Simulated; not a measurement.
# Bilayer T-HfS2 in a field along the normal: induced dipole (PBEsol)

A gate puts a field across bilayer T-HfS2. How large is the induced dipole, and what happens to the gap?

All values are computed: unnamed code, PBEsol, plane waves, no spin–orbit coupling; sawtooth field with a dipole correction, atoms held at their zero-field places, cell area 11.47 Å². The field is the one in the vacuum. Energy changes count from the zero-field run.

| field (V/Å) | dipole (e·Å) | energy change (meV) | gap on the path (eV) |
| --- | --- | --- | --- |
| 0.05 | 0.030 | -0.7 | 1.19 |
| 0.1 | 0.059 | -3.0 | 1.16 |
| 0.2 | 0.118 | -11.8 | 1.08 |
| 0.3 | ? | ? | ? |
| 0.4 | 0.237 | -47.3 | 0.91 |

**Fit.** A least-squares line through the shown values, as rounded, is dipole = 0.000 + 0.592 × field (V/Å); it misses them by 0.000 e·Å at most. The fit misses the rows by 0.000 e·Å on average, and their plain mean by 0.067 e·Å, so the fit does better. The slope is the electronic polarisability of the cell, α = 0.592 e·Å²/V. It also sets the energy, −αF²/2 for a sheet without a dipole of its own: -47.4 meV at 0.4 V/Å. From the weakest to the strongest field the gap on the path changes by -0.28 eV, since the field shifts the levels of one sheet against the other.

**The withheld row.** The prediction is 0.000 + 0.592 × (0.3) = 0.178 e·Å. The run gave dipole 0.178 e·Å, energy change -26.6 meV, gap on the path 0.99 eV. The miss in dipole is +0.000 e·Å, within the scatter of the fitted rows. The mean of the shown rows would have missed by +0.067 e·Å.

Ions don't move, so the lattice part of the screening is missing; semilocal functionals overestimate polarisabilities somewhat.

Measured cost of this study's runs, whether or not they are used above (HfS2, 6 atoms, cutoff 420 eV), all on 4 threads of Arm Neoverse V2, shared host:

| run | level | k-mesh | runs | wall time |
| --- | --- | --- | --- | --- |
| relaxation of atoms | PBEsol+D3(BJ) | 6×6×1 | 1 | 4.9 s |
| SCF, states at listed k-points and DOS | PBEsol | 12×12×1 | 1 | 8.6 s |
| SCF and bands | PBEsol | 12×12×1 | 5 | 19 to 20 s each |
